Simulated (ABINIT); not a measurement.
# AgBr (F-43m): a self-consistent loop beyond G0W0, cycle by cycle

Aim: iterate the self-energy on AgBr (F-43m) and follow the gap from cycle to cycle.

Program: ABINIT 10.8.3. Level of theory: LDA and many-body steps on it, plane waves. Results are calculated unless marked as measured.

## 1. The starting structure

It takes space group F-43m (No. 216, cubic). The conventional cell has a = 6.240 Å, b = 6.240 Å, c = 6.240 Å, α = 90.00°, β = 90.00°, γ = 90.00°. Ag has 4 Br at 2.70 Å nearest. Nearest to Br lie 4 Ag at 2.70 Å. Farther neighbours and most contacts between anions are not listed.

The cell and positions are those that the Materials Project relaxed with its own functionals (PBE, PBE+U or r2SCAN), kept fixed. This is not the form that AgBr usually takes at ambient conditions.

## 2. Empty states on the mesh, 4×4×4 mesh, 75 bands

This step: ABINIT 10.8.3; DFT, LDA, plane waves, norm-conserving pseudopotentials.

The sums over transitions need many empty states on a uniform mesh; this step solves for them.

run.abi

```
acell 3*1.0 Angstrom
rprim 
  -0.000000000000 3.119896340000 3.119896340000
  3.119896340000 -0.000000000000 3.119896340000
  3.119896340000 3.119896340000 -0.000000000000
ntypat 2
znucl 47 35
natom 2
typat 1 2
xred 
  0.000000000000 0.000000000000 0.000000000000
  0.750000000000 0.750000000000 0.750000000000
pp_dirpath "pseudos"
pseudos "Ag.upf, Br.upf"
ecut 39
ngkpt 4 4 4
nshiftk 1
shiftk 0 0 0
kptopt 1
chksymbreak 0
iscf -2
irdden 1
istwfk *1
nband 75
nbdbuf 6
tolwfr 1e-09
nstep 60
prtvol 0
indata_prefix "in"
outdata_prefix "out"
tmpdata_prefix "tmp"
```

Command:

```console
> OMP_NUM_THREADS=1 mpirun -n 8 abinit run.abi > log
```

Numbers of over 12 decimals in the logs are rounded to 6 here.

The program printed:

```text
.Version 10.8.3 of ABINIT. v10.8.2 released Aug 2026.

 Symmetries : space group F-4 3 m (#216); Bravais cF (face-center cubic)
[... echo of the input left out ...]
== DATASET  1 ==================================================================
-   mpi_nproc: 8, omp_nthreads: 1 (-1 if OMP is not activated)

--- !DatasetInfo
iteration_state: {dtset: 1, }
dimensions: {natom: 2, nkpt: 8, mband: 75, nsppol: 1, nspinor: 1, nspden: 1, mpw: 4801, }
cutoff_energies: {ecut:  39.0, pawecutdg:  -1.0, }
[...]
1.50162    1.55508    1.64176    1.66524    1.66524    1.71499    1.71499    1.71499
   1.73944    1.73944    1.73944    1.96572    2.06752    2.06752    2.06752    2.11456
   2.11460    2.15584    2.15911
 prteigrs : prtvol=0 or 1, do not print more k-points.

== END DATASET(S) ==============================================================
================================================================================

 -outvars: echo values of variables after computation  --------
            nband          75
             nkpt           8
          spgroup         216
 [... the other variables as echoed above ...]

 Calculation completed.
```

Elapsed: 12 s, on 8 MPI ranks of Arm Neoverse V1, shared host; peak memory 0.57 GiB.

This step gave:

| Property | Result |
| --- | --- |
| gap | 0.7856 eV |
| k of the valence top | 0, 0, 0 |
| k of the conduction bottom | 0, 0, 0 |
| least direct gap | 0.7856 eV |
| k points computed | 8 |
| lowest point of the top converged band, above the valence top | 49.76 eV |

On this mesh the gap is 0.786 eV.

The density comes from a self-consistent run that is not shown.

## 3. Screening, 4×4×4 mesh, 69 bands, screening to 106.1 eV

The RPA dielectric matrix is built and inverted for each q.

This step: RPA screening on LDA, plane waves, norm-conserving pseudopotentials.

Edit run.abi of step 2 so:

```diff
@@ -20,10 +20,11 @@
 chksymbreak 0
-iscf -2
-irdden 1
 istwfk *1
-nband 75
-nbdbuf 6
-tolwfr 1e-09
-nstep 60
-prtvol 0
+occopt 1
+irdwfk 1
+optdriver 3
+nband 69
+ecuteps 3.9
+inclvkb 2
+awtr 1
+symchi 1
 indata_prefix "in"
```

The program printed:

```text
.Version 10.8.3 of ABINIT. v10.8.2 released Aug 2026.

 Symmetries : space group F-4 3 m (#216); Bravais cF (face-center cubic)
[... echo of the input left out ...]
== DATASET  1 ==================================================================
-   mpi_nproc: 8, omp_nthreads: 1 (-1 if OMP is not activated)

--- !DatasetInfo
iteration_state: {dtset: 1, }
dimensions: {natom: 2, nkpt: 8, mband: 69, nsppol: 1, nspinor: 1, nspden: 1, mpw: 4801, }
cutoff_energies: {ecut:  39.0, pawecutdg:  -1.0, }
electrons: {nelect:   2.60000000E+01, charge:   0.00000000E+00, occopt:   1.00000000E+00, tsmear:   1.00000000E-02, }

 SCREENING: Calculation of the susceptibility and dielectric matrices

 Based on a program developped by R.W. Godby, V. Olevano, G. Onida, and L. Reining.
 Incorporated in ABINIT by V. Olevano, G.-M. Rignanese, and M. Torrent.
.Using double precision arithmetic ; gwpc =  8

[... cell and pseudopotentials left out ...]
--------------------------------------------------------------------------------

 ==== K-mesh for the wavefunctions ====
 Number of points in the irreducible wedge :     8
[... list of points left out ...]
 Together with 24 symmetry operations and time-reversal symmetry
 yields    64 points in the full Brillouin Zone.

 ==== Q-mesh for the screening function ====
 Number of points in the irreducible wedge :     8
[... list of points left out ...]
 Together with 24 symmetry operations and time-reversal symmetry
 yields    64 points in the full Brillouin Zone.

 setmesh: FFT mesh size selected  =    32x   32x   32
          total number of points  =        32768

 vcoul_init : cutoff-mode = AUXILIARY_FUNCTION
 q-points for optical limit:   1
     1)      0.000010    0.000020    0.000030

- screening: taking advantage of time-reversal symmetry
- Maximum band index for partially occupied states nbvw = 13
- Remaining bands to be divided among processors   nbcw = 56
- Number of bands treated by each node ~7

 Number of electrons calculated from density =   26.0000; Expected =   26.0000
 average of density, n =  0.063435
 r_s =    1.5555
 omega_plasma =   24.2951 [eV]

 calculating chi0 at frequencies [eV] :
  1    0.000000E+00    0.000000E+00
  2    0.000000E+00    2.429510E+01

--------------------------------------------------------------------------------
  q-point number  1        q = ( 0.000000, 0.000000, 0.000000) [r.l.u.]
--------------------------------------------------------------------------------
[... chi0 elements left out ...]
 For q-point:  0.000010 0.000020 0.000030
  dielectric constant =  10.8005
  dielectric constant without local fields =  11.3157

  Average fulfillment of the sum rule on Im[epsilon] for q-point    1 :     49.26  [%]
[... wings left out ...]
  q-point number  2        q = ( 0.250000, 0.000000, 0.000000) [r.l.u.]
--------------------------------------------------------------------------------
[... chi0 elements left out ...]
  Average fulfillment of the sum rule on Im[epsilon] for q-point    2 :     64.61  [%]

 [... 6 further q-points ...]
```

The job ended after 12 s (8 MPI ranks; peak memory 1.4 GiB).

This step gave:

| Property | Result |
| --- | --- |
| ε∞ with local fields, on this mesh, along the program's q direction | 10.80 |
| the same without local fields | 11.32 |
| plasma frequency | 24.30 eV |
| plane waves in the screening matrix | 169 |

Local fields lower ε∞ by 5 %.

## 4. G0W0

The self-energy is evaluated for the states that the input lists, and the levels follow from it, in one-shot runs by the linearised quasiparticle equation.

This step: G0W0 on LDA, plane waves, norm-conserving pseudopotentials.

Edit run.abi of step 3 so:

```diff
@@ -23,8 +23,15 @@
 irdwfk 1
-optdriver 3
+optdriver 4
 nband 69
+gwcalctyp 0
+ecutsigx 39
+symsigma 1
+nkptgw 1
+kptgw 
+  0.0000000000 0.0000000000 0.0000000000
+bdgw 
+  11 17
 ecuteps 3.9
-inclvkb 2
-awtr 1
-symchi 1
+irdscr 1
+ppmodel 1
 indata_prefix "in"
```

The program printed:

```text
.Version 10.8.3 of ABINIT. v10.8.2 released Aug 2026.

 Symmetries : space group F-4 3 m (#216); Bravais cF (face-center cubic)
[... echo of the input left out ...]
== DATASET  1 ==================================================================
-   mpi_nproc: 8, omp_nthreads: 1 (-1 if OMP is not activated)

--- !DatasetInfo
iteration_state: {dtset: 1, }
dimensions: {natom: 2, nkpt: 8, mband: 69, nsppol: 1, nspinor: 1, nspden: 1, mpw: 4801, }
cutoff_energies: {ecut:  39.0, pawecutdg:  -1.0, }
electrons: {nelect:   2.60000000E+01, charge:   0.00000000E+00, occopt:   1.00000000E+00, tsmear:   1.00000000E-02, }

 SIGMA: Calculation of the GW corrections

 Based on a program developped by R.W. Godby, V. Olevano, G. Onida, and L. Reining.
 Incorporated in ABINIT by V. Olevano, G.-M. Rignanese, and M. Torrent.
.Using double precision arithmetic ; gwpc =  8

[... cell and pseudopotentials left out ...]
--------------------------------------------------------------------------------

 ==== K-mesh for the wavefunctions ====
 Number of points in the irreducible wedge :     8
[... list of points left out ...]
 Together with 24 symmetry operations and time-reversal symmetry
 yields    64 points in the full Brillouin Zone.

 ==== Q-mesh for screening function ====
 Number of points in the irreducible wedge :     8
[... list of points left out ...]
 Together with 24 symmetry operations and time-reversal symmetry
 yields    64 points in the full Brillouin Zone.

 vcoul_init : cutoff-mode = AUXILIARY_FUNCTION
 q-points for optical limit:   1
     1)      0.000010    0.000020    0.000030
 setmesh: FFT mesh size selected  =    48x   48x   48
          total number of points  =       110592

 Number of electrons calculated from density =   26.0000; Expected =   26.0000
 average of density, n =  0.063435
 r_s =    1.5555
 omega_plasma =   24.2951 [eV]

 === KS Band Gaps ===
  >>>> For spin  1
   Minimum direct gap =   0.7856 [eV], located at k-point      :   0.0000  0.0000  0.0000
   Fundamental gap    =   0.7856 [eV], Top of valence bands at :   0.0000  0.0000  0.0000
                                       Bottom of conduction at :   0.0000  0.0000  0.0000
 SIGMA fundamental parameters:
 PLASMON POLE MODEL  1
 number of plane-waves for SigmaX                 4693
 number of plane-waves for SigmaC and W            169
 number of plane-waves for wavefunctions          4693
 number of bands                                    69
 number of independent spin polarizations            1
 number of spinorial components                      1
 number of k-points in IBZ                           8
 number of q-points in IBZ                           8
 number of symmetry operations                      24
 number of k-points in BZ                           64
 number of q-points in BZ                           64
 number of frequencies for dSigma/dE                 9
 frequency step for dSigma/dE [eV]                0.25
 number of omega for Sigma on real axis              0
 max omega for Sigma on real axis  [eV]           0.00
 zcut for avoiding poles [eV]                     0.10

 EPSILON^-1 parameters (SCR file):
 dimension of the eps^-1 matrix on file            169
 dimension of the eps^-1 matrix used               169
 number of plane-waves for wavefunctions          4693
 number of bands                                    69
 number of q-points in IBZ                           8
 number of frequencies                               2
 number of real frequencies                          1
 number of imag frequencies                          1

 matrix elements of self-energy operator (all in [eV])

 Perturbative Calculation

--- !SelfEnergy_ee
iteration_state: {dtset: 1, }
kpoint     : [   0.000,    0.000,    0.000, ]
spin       : 1
KS_gap     :    0.786
QP_gap     :    2.060
Delta_QP_KS:    1.274
data: !SigmaeeData |
     Band     E0 <VxcDFT>   SigX SigC(E0)      Z dSigC/dE  Sig(E)    E-E0       E
       11   2.144 -19.375 -23.809   3.734   0.782  -0.279 -19.922  -0.546   1.598
       12   2.144 -19.375 -23.809   3.734   0.782  -0.279 -19.922  -0.546   1.598
       13   2.144 -19.375 -23.809   3.734   0.782  -0.279 -19.922  -0.546   1.598
       14   2.929  -9.668  -5.372  -3.407   0.820  -0.220  -8.940   0.728   3.658
       15   9.212 -10.004  -4.965  -3.934   0.812  -0.232  -9.107   0.897  10.108
       16   9.212 -10.004  -4.965  -3.934   0.812  -0.232  -9.107   0.897  10.108
       17   9.212 -10.004  -4.965  -3.934   0.812  -0.232  -9.107   0.897  10.108

== END DATASET(S) ==============================================================
================================================================================

 -outvars: echo values of variables after computation  --------
           etotal      0.0000000000E+00
            nband          69
             nkpt           8
          spgroup         216
 [... the other variables as echoed above ...]

 Calculation completed.
```

Run time: 3.6 s. Hardware: 8 MPI ranks; peak memory 1 GiB; 28 s of CPU time.

Numbers from this step:

```
G0W0 gap on the points computed              : 2.060 eV
starting gap on the mesh                     : 0.7856 eV
k of the valence top                         : 0, 0, 0
k of the conduction bottom                   : 0, 0, 0
Z at the valence top                         : 0.782
Z at the conduction bottom                   : 0.82
least direct G0W0 gap on the computed points : 2.060 eV
```

The gap on the mesh goes from 0.79 eV to 2.06 eV, a correction of +1.27 eV.

## 5. evGW0, cycle 1

This step: evGW0 on LDA, plane waves, norm-conserving pseudopotentials.

Edit run.abi of step 4 so:

```diff
@@ -25,10 +25,24 @@
 nband 69
-gwcalctyp 0
+gwcalctyp 10
 ecutsigx 39
 symsigma 1
-nkptgw 1
+nkptgw 8
 kptgw 
   0.0000000000 0.0000000000 0.0000000000
+  0.2500000000 0.0000000000 0.0000000000
+  0.5000000000 0.0000000000 0.0000000000
+  0.2500000000 0.2500000000 0.0000000000
+  0.5000000000 0.2500000000 0.0000000000
+  -0.2500000000 0.2500000000 0.0000000000
+  0.5000000000 0.5000000000 0.0000000000
+  -0.2500000000 0.5000000000 0.2500000000
 bdgw 
-  11 17
+  6 20
+  6 20
+  6 20
+  6 20
+  6 20
+  6 20
+  6 20
+  6 20
 ecuteps 3.9
```

The program printed:

```text
.Version 10.8.3 of ABINIT. v10.8.2 released Aug 2026.

 Symmetries : space group F-4 3 m (#216); Bravais cF (face-center cubic)
[... echo of the input left out ...]
== DATASET  1 ==================================================================
-   mpi_nproc: 8, omp_nthreads: 1 (-1 if OMP is not activated)

--- !DatasetInfo
iteration_state: {dtset: 1, }
dimensions: {natom: 2, nkpt: 8, mband: 69, nsppol: 1, nspinor: 1, nspden: 1, mpw: 4801, }
cutoff_energies: {ecut:  39.0, pawecutdg:  -1.0, }
electrons: {nelect:   2.60000000E+01, charge:   0.00000000E+00, occopt:   1.00000000E+00, tsmear:   1.00000000E-02, }

 SIGMA: Calculation of the GW corrections

 Based on a program developped by R.W. Godby, V. Olevano, G. Onida, and L. Reining.
 Incorporated in ABINIT by V. Olevano, G.-M. Rignanese, and M. Torrent.
.Using double precision arithmetic ; gwpc =  8

[... cell and pseudopotentials left out ...]
--------------------------------------------------------------------------------

 ==== K-mesh for the wavefunctions ====
 Number of points in the irreducible wedge :     8
[... list of points left out ...]
 Together with 24 symmetry operations and time-reversal symmetry
 yields    64 points in the full Brillouin Zone.

 ==== Q-mesh for screening function ====
 Number of points in the irreducible wedge :     8
[... list of points left out ...]
 Together with 24 symmetry operations and time-reversal symmetry
 yields    64 points in the full Brillouin Zone.

 vcoul_init : cutoff-mode = AUXILIARY_FUNCTION
 q-points for optical limit:   1
     1)      0.000010    0.000020    0.000030
 setmesh: FFT mesh size selected  =    48x   48x   48
          total number of points  =       110592

 Number of electrons calculated from density =   26.0000; Expected =   26.0000
[...]
spin       : 1
KS_gap     :    5.603
QP_gap     :    6.884
Delta_QP_KS:    1.282
data: !SigmaeeData |
     Band     E_DFT   <VxcDFT>   E(N-1)  <Hhartree>   SigX  SigC[E(N-1)]    Z     dSigC/dE  Sig[E(N)]  DeltaE  E(N)_pert E(N)_diago
[...]
--- !SelfEnergy_ee
iteration_state: {dtset: 1, }
kpoint     : [  -0.250,    0.500,    0.250, ]
spin       : 1
KS_gap     :    6.298
QP_gap     :    8.173
Delta_QP_KS:    1.876
data: !SigmaeeData |
     Band     E_DFT   <VxcDFT>   E(N-1)  <Hhartree>   SigX  SigC[E(N-1)]    Z     dSigC/dE  Sig[E(N)]  DeltaE  E(N)_pert E(N)_diago
[...]
19    14.675    -8.951    14.675    23.626    -3.694    -4.424     0.790    -0.266    -8.293     0.658    15.333    15.509
       20    15.047   -10.123    15.047    25.171    -4.347    -4.573     0.788    -0.269    -9.175     0.948    15.995    16.251

 New Fermi energy :        9.670465E-02 Ha ,    2.631468E+00 eV

 === QP Band Gaps ===
  >>>> For spin  1
   Minimum direct gap =   2.3729 [eV], located at k-point      :   0.0000  0.0000  0.0000
   Fundamental gap    =   2.3729 [eV], Top of valence bands at :   0.0000  0.0000  0.0000
                                       Bottom of conduction at :   0.0000  0.0000  0.0000

 writing QP data on file : out_QPS

 Convergence of QP corrections
 >>>>> For spin  1 <<<<<
.  kptgw no:  1; Maximum DeltaE = (   0.728   0.000) for band index: 14
.  kptgw no:  2; Maximum DeltaE = (  -0.616   0.000) for band index: 11
.  kptgw no:  3; Maximum DeltaE = (   0.905   0.000) for band index: 14
[...]
.  kptgw no:  7; Maximum DeltaE = (  -0.790   0.000) for band index: 10
.  kptgw no:  8; Maximum DeltaE = (  -0.788   0.000) for band index:  9

== END DATASET(S) ==============================================================
================================================================================

 -outvars: echo values of variables after computation  --------
           etotal      0.0000000000E+00
            nband          69
             nkpt           8
          spgroup         216
 [... the other variables as echoed above ...]

 Calculation completed.
```

It took 49 s on 8 MPI ranks; peak memory 3 GiB; 6.5 min of CPU time.

This step gave:

```yaml
quasiparticle_gap_on_the_mesh: 2.373 eV
gap_of_the_density_functional_on_the_mesh: 0.7856 eV
k_of_the_valence_top: 0, 0, 0
k_of_the_conduction_bottom: 0, 0, 0
z_at_the_valence_top: 0.782
z_at_the_conduction_bottom: 0.82
least_direct_quasiparticle_gap_on_the_computed_points: 2.373 eV
```

Against G0W0 in ABINIT (4×4×4 mesh, 69 bands, screening to 106.1 eV, Godby-Needs plasmon pole), the gap moves by +0.313 eV. This first cycle still uses the starting levels; it takes the full correction, at all points of the mesh, and its linearised value is 2.060 eV.

## 6. evGW0, cycle 2

The corrected levels of the last cycle go back in.

Edit run.abi of step 5 so:

```diff
@@ -50,2 +50,3 @@
 ppmodel 1
+irdqps 1
 indata_prefix "in"
```

The program printed:

```text
.Version 10.8.3 of ABINIT. v10.8.2 released Aug 2026.

 Symmetries : space group F-4 3 m (#216); Bravais cF (face-center cubic)
[... echo of the input left out ...]
== DATASET  1 ==================================================================
-   mpi_nproc: 8, omp_nthreads: 1 (-1 if OMP is not activated)

--- !DatasetInfo
iteration_state: {dtset: 1, }
dimensions: {natom: 2, nkpt: 8, mband: 69, nsppol: 1, nspinor: 1, nspden: 1, mpw: 4801, }
cutoff_energies: {ecut:  39.0, pawecutdg:  -1.0, }
[...]
.  kptgw no:  3; Maximum DeltaE = (  -0.037   0.000) for band index: 15
[...]
.  kptgw no:  7; Maximum DeltaE = (   0.026   0.000) for band index: 10
.  kptgw no:  8; Maximum DeltaE = (   0.023   0.000) for band index: 10

== END DATASET(S) ==============================================================
================================================================================

 -outvars: echo values of variables after computation  --------
           etotal      0.0000000000E+00
            nband          69
             nkpt           8
          spgroup         216
 [... the other variables as echoed above ...]

 Calculation completed.
```

Elapsed: 50 s, on 8 MPI ranks; peak memory 3 GiB.

This step gave:

```
quasiparticle gap on the mesh                         : 2.293 eV
gap of the density functional on the mesh             : 0.7856 eV
k of the valence top                                  : 0, 0, 0
k of the conduction bottom                            : 0, 0, 0
least direct quasiparticle gap on the computed points : 2.293 eV
```

Against the cycle before, the gap moves by −0.080 eV.

(Part 1 of 3 ends here.)

[Paths, hosts, dates, memory and timing lines, banners, echoed tables and standing remarks are left out of the program output.]

[Logs are printed without paths, hosts, clocks, repeated set-up lines and the standing remarks that a program may print on its own settings, such as how far it seeks lower states.]

[Runs of the session that timed out or met a known fault of the program may be left out.]

[Hosts, paths, dates, database ids (printed as entryN), source tags and the programs' standing remarks are cut or masked in the printed files.]

[G0W0 gaps are taken among the corrected bands and points alone; a level outside them can change the order at an edge.]

[Where the unnamed code stands beside ABINIT at settings called matched, ABINIT's density can come from a denser mesh and the files from another edition; pairs whose starting gaps differed by over 0.03 eV were left out, so agreement reads better than it is.]
